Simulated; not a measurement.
**Cost against accuracy in the optics of GaCo**

Settings are changed, step by step, from a base run on GaCo.

Method: DFT, PBE, plane-wave PAW, default files, scalar-relativistic, independent-particle optical response without local fields.

This is a report of a sequence of runs, with most program output left out.

### 1. The structure

It takes space group Pm-3m (No. 221, cubic). The conventional cell has a = 2.878 Å, b = 2.878 Å, c = 2.878 Å, α = 90.00°, β = 90.00°, γ = 90.00°. Nearest to Ga lie 8 Co at 2.49 Å. Nearest to Co lie 8 Ga at 2.49 Å. Farther neighbours are not listed.

### 2. Spectrum

With the density converged, the vertical transitions are summed over the zone.

File input.yaml:

```yaml
crystal:
  lattice:
    - [2.878, 0.0, 0.0]
    - [0.0, 2.878, 0.0]
    - [0.0, 0.0, 2.878]
  atoms:
    - { symbol: Ga, position: [0.5, 0.5, 0.5] }
    - { symbol: Co, position: [0.0, 0.0, 0.0] }
kpoints:
  mp_grid: { grid: [10, 10, 10] }
scf:
  occupations: { method: fermi_dirac, width: 0.05 }
hamiltonian:
  xc: pbe
  pseudopotentials: { kind: paw }
output:
  optics:
    e_range: [0, 20]
    de: 0.05
    sigma: 0.15
    drude_damping: 0.03
    nscf_kmesh: { grid: [12, 12, 12] }
    bands: { spectra_wanted_up_to: 20 }
```

Launch:

```bash
> dft run input.yaml --threads 4 --pin off --max-ram 8192MiB --backend cpu --events-out ev --progress --plain --runs-dir out
```

Elapsed: 7.7 s, on 4 threads of Intel Xeon Platinum 8488C (Sapphire Rapids), shared host; peak memory 1.1 GiB.

Read-outs, printed or worked out from the files:

| Quantity | Value |
| --- | --- |
| main peak of the optical conductivity above 1 eV, first axis | 5.736 eV |
| Drude plasma energy, first axis | 4.111 eV |
| bands summed | 32 |
| spectra valid up to | 26.90 eV |
| program's estimate of the k-sum error in Im epsilon | 0.17 % |
| electrons in the f-sum | 11.11 |

The Im ε, any direction has structure finer than the step of the table below, so its rows give means over 0.5 eV, whole bins alone (the curve runs from 0.3 to 20 eV). Peaks (eV: height): 4.60: 19.1, 5.70: 26.0.

The Im ε, any direction by photon energy; means over each step:

| photon energy (eV) | Im ε, any direction |
| --- | --- |
| 1.0 | 31.7 |
| 1.5 | 22.2 |
| 2.0 | 16.4 |
| 2.5 | 10.3 |
| 3.0 | 6.61 |
| 3.5 | 5.25 |
| 4.0 | 5.16 |
| 4.5 | 15.8 |
| 5.0 | 13.1 |
| 5.5 | 15.8 |
| 6.0 | 19.4 |
| 6.5 | 11.8 |
| 7.0 | 8.54 |
| 7.5 | 6.70 |
| 8.0 | 5.51 |
| 8.5 | 4.11 |
| 9.0 | 3.23 |
| 9.5 | 2.69 |
| 10.0 | 2.25 |
| 10.5 | 1.87 |
| 11.0 | 1.59 |
| 11.5 | 1.37 |
| 12.0 | 1.25 |
| 12.5 | 1.26 |
| 13.0 | 1.28 |
| 13.5 | 1.29 |
| 14.0 | 1.22 |
| 14.5 | 1.26 |
| 15.0 | 1.26 |
| 15.5 | 1.22 |
| 16.0 | 1.06 |
| 16.5 | 0.878 |
| 17.0 | 0.755 |
| 17.5 | 0.794 |
| 18.0 | 0.773 |
| 18.5 | 0.696 |
| 19.0 | 0.617 |
| 19.5 | 0.542 |

### 3. Functional LDA

The cell stays as it is, so only the potential changes with the functional.

This step: DFT, LDA, plane-wave PAW, default files, scalar-relativistic, independent-particle optical response without local fields.

Changes to input.yaml since step 2:

```diff
@@ -13,3 +13,3 @@
 hamiltonian:
-  xc: pbe
+  xc: lda
   pseudopotentials: { kind: paw }
```

It took 7.7 s on 4 threads; peak memory 1.1 GiB.

This step gave:

```
main peak of the optical conductivity above 1 eV, first axis : 5.682 eV
Drude plasma energy, first axis                              : 4.189 eV
spectra valid up to                                          : 27.00 eV
electrons in the f-sum                                       : 11.12
```

The Im ε has structure finer than the step of the table below, so its rows give means over 1 eV, whole bins alone (the curve runs from 0.3 to 20 eV). Peaks (eV: height): base run 4.6: 19.1, 5.7: 26.0; functional LDA 4.6: 19.7, 5.7: 25.8.

The runs together. The Im ε by photon energy; means over each step:

| photon energy (eV) | base run | functional LDA |
| --- | --- | --- |
| 1 | 31.5 | 32.0 |
| 2 | 15.7 | 15.6 |
| 3 | 6.92 | 6.85 |
| 4 | 7.08 | 7.40 |
| 5 | 13.6 | 14.3 |
| 6 | 18.4 | 18.1 |
| 7 | 8.72 | 8.38 |
| 8 | 5.45 | 5.30 |
| 9 | 3.28 | 3.21 |
| 10 | 2.26 | 2.22 |
| 11 | 1.60 | 1.57 |
| 12 | 1.27 | 1.23 |
| 13 | 1.29 | 1.22 |
| 14 | 1.24 | 1.24 |
| 15 | 1.25 | 1.27 |
| 16 | 1.06 | 1.07 |
| 17 | 0.785 | 0.796 |
| 18 | 0.763 | 0.756 |
| 19 | 0.617 | 0.614 |

The conductivity's main peak above 1 eV goes from 5.74 to 5.68 eV and the Drude plasma energy along the first axis goes from 4.11 to 4.19 eV, at about the same cost.

### 4. Functional r2SCAN

Against step 2, at the same geometry, the functional and the cutoff change.

One rung up from the GGA: a meta-GGA.

This step: DFT, r2SCAN, plane-wave PAW, default files, scalar-relativistic, independent-particle optical response without local fields.

Changes to input.yaml since step 3:

```diff
@@ -13,3 +13,3 @@
 hamiltonian:
-  xc: lda
+  xc: r2scan
   pseudopotentials: { kind: paw }
```

Total energies of two functionals don't compare. The cutoff isn't typed and follows the default for these files.

Elapsed: 11 s, on 4 threads; peak memory 1.2 GiB; 40 s of CPU time.

Numbers from this step:

| Property | Result |
| --- | --- |
| main peak of the optical conductivity above 1 eV, first axis | 6.068 eV |
| Drude plasma energy, first axis | 3.975 eV |
| spectra valid up to | 28.29 eV |
| program's estimate of the k-sum error in Im epsilon | 0.18 % |
| electrons in the f-sum | 11.59 |

The Im ε has structure finer than the step of the table below, so its rows give means over 0.5 eV, whole bins alone (the curve runs from 0.3 to 20 eV). Peaks (eV: height): base run 4.60: 19.1, 5.70: 26.0; functional r2SCAN 4.80: 18.2, 6.05: 23.4.

The runs together. Im ε against photon energy; means over each step:

| photon energy (eV) | base run | functional r2SCAN |
| --- | --- | --- |
| 1.0 | 31.7 | 27.2 |
| 1.5 | 22.2 | 23.7 |
| 2.0 | 16.4 | 16.7 |
| 2.5 | 10.3 | 12.0 |
| 3.0 | 6.61 | 7.31 |
| 3.5 | 5.25 | 5.77 |
| 4.0 | 5.16 | 4.88 |
| 4.5 | 15.8 | 9.32 |
| 5.0 | 13.1 | 15.6 |
| 5.5 | 15.8 | 8.82 |
| 6.0 | 19.4 | 19.6 |
| 6.5 | 11.8 | 15.4 |
| 7.0 | 8.54 | 10.6 |
| 7.5 | 6.70 | 7.93 |
| 8.0 | 5.51 | 6.40 |
| 8.5 | 4.11 | 5.14 |
| 9.0 | 3.23 | 3.87 |
| 9.5 | 2.69 | 3.09 |
| 10.0 | 2.25 | 2.59 |
| 10.5 | 1.87 | 2.18 |
| 11.0 | 1.59 | 1.82 |
| 11.5 | 1.37 | 1.55 |
| 12.0 | 1.25 | 1.34 |
| 12.5 | 1.26 | 1.23 |
| 13.0 | 1.28 | 1.24 |
| 13.5 | 1.29 | 1.29 |
| 14.0 | 1.22 | 1.28 |
| 14.5 | 1.26 | 1.13 |
| 15.0 | 1.26 | 1.16 |
| 15.5 | 1.22 | 1.15 |
| 16.0 | 1.06 | 1.15 |
| 16.5 | 0.878 | 1.08 |
| 17.0 | 0.755 | 0.913 |
| 17.5 | 0.794 | 0.755 |
| 18.0 | 0.773 | 0.702 |
| 18.5 | 0.696 | 0.753 |
| 19.0 | 0.617 | 0.739 |
| 19.5 | 0.542 | 0.664 |

The conductivity's main peak above 1 eV goes from 5.74 to 6.07 eV and the Drude plasma energy along the first axis goes from 4.11 to 3.97 eV, at 1.4 times the base run's time.

### 5. Spin-orbit coupling

Spin-orbit coupling splits p, d and f bands, most on heavy atoms, and doubles the states to solve for.

This step: DFT, PBE, plane-wave PAW, default files, with spin-orbit coupling, independent-particle optical response without local fields.

Changes to input.yaml since step 4:

```diff
@@ -13,4 +13,7 @@
 hamiltonian:
-  xc: r2scan
-  pseudopotentials: { kind: paw }
+  xc: pbe
+  pseudopotentials: { kind: paw_fr }
+magnetization:
+  noncollinear: true
+  spin_orbit: true
 output:
```

Wall time 46 s (4 threads); peak memory 1.8 GiB; 2.9 min of CPU time.

Numbers from this step:

```
main peak of the optical conductivity above 1 eV, first axis : 5.739 eV
Drude plasma energy, first axis                              : 4.098 eV
bands summed                                                 : 63
spectra valid up to                                          : 26.83 eV
program's estimate of the k-sum error in Im epsilon          : 0.11 %
electrons in the f-sum                                       : 10.99
```

The Im ε has structure finer than the step of the table below, so its rows give means over 1 eV, whole bins alone (the curve runs from 0.3 to 20 eV). Peaks (eV: height): base run 4.6: 19.1, 5.7: 26.0; spin-orbit coupling 4.6: 19.1, 5.8: 26.

The runs together. Im ε against photon energy; means over each step:

| photon energy (eV) | base run | spin-orbit coupling |
| --- | --- | --- |
| 1 | 31.5 | 31.6 |
| 2 | 15.7 | 15.8 |
| 3 | 6.92 | 6.99 |
| 4 | 7.08 | 7.08 |
| 5 | 13.6 | 13.6 |
| 6 | 18.4 | 18.4 |
| 7 | 8.72 | 8.72 |
| 8 | 5.45 | 5.44 |
| 9 | 3.28 | 3.27 |
| 10 | 2.26 | 2.26 |
| 11 | 1.60 | 1.60 |
| 12 | 1.27 | 1.27 |
| 13 | 1.29 | 1.29 |
| 14 | 1.24 | 1.24 |
| 15 | 1.25 | 1.25 |
| 16 | 1.06 | 1.06 |
| 17 | 0.785 | 0.789 |
| 18 | 0.763 | 0.762 |
| 19 | 0.617 | 0.617 |

The conductivity's main peak above 1 eV stays at 5.74 eV and the Drude plasma energy along the first axis goes from 4.11 to 4.10 eV, at 6.0 times the base run's time.

### 6. Runs side by side

Times are for 4 threads of Intel Xeon Platinum 8488C (Sapphire Rapids), shared host. The series side by side:

| no. | run | Drude plasma energy, first axis (eV) | main peak of the optical conductivity above 1 eV, first axis (eV) | time | memory (GiB) |
| --- | --- | --- | --- | --- | --- |
| 1 | spectrum | 4.111 | 5.736 | 7.7 s | 1.1 |
| 2 | functional LDA | 4.189 | 5.682 | 7.7 s | 1.1 |
| 3 | functional r2SCAN | 3.975 | 6.068 | 11 s | 1.2 |
| 4 | spin-orbit coupling | 4.098 | 5.739 | 46 s | 1.8 |

### 7. Outcome

| Item | Value |
| --- | --- |
| main peak of the optical conductivity above 1 eV, first axis | 5.74 eV |
| Drude plasma energy, first axis | 4.11 eV |

The Drude plasma energy along the first axis moves most in “functional r2SCAN” (-3 %) and “functional LDA” (+2 %). It changes by under 1 % in “spin-orbit coupling”. Along x the bare Drude plasma energy is 4.1 eV; Re ε first rises through zero at 0.90 eV, far lower, because interband transitions screen the carriers. Im ε is 32 there, so the loss peak at that energy is weak. Across the runs of step 6 the Drude plasma energy, first axis runs from 3.97 eV (functional r2SCAN) to 4.19 eV (functional LDA), while the wall time spans a factor of 6.0. In the base run ε includes the program's bounded estimate of what the bands above those summed add. The carriers' damping of 0.03 eV is typed, not computed; at 0.8 eV the carriers give 3 % of Im ε along the first axis; the rest comes from the sum over bands, which at low energy also holds close bands and the noise of the mesh. The run has no spin polarisation; magnetic order or correlation, untested here, could change the spectrum. The Fermi-Dirac width of 0.05 eV acts as an electron temperature of 580 K in the carriers' term.

[Logs are printed without paths, hosts, clocks, repeated set-up lines and the standing remarks that a program may print on its own settings, such as how far it seeks lower states.]

[Hosts, paths, dates, database ids (printed as entryN), source tags and the programs' standing remarks are cut or masked in the printed files.]
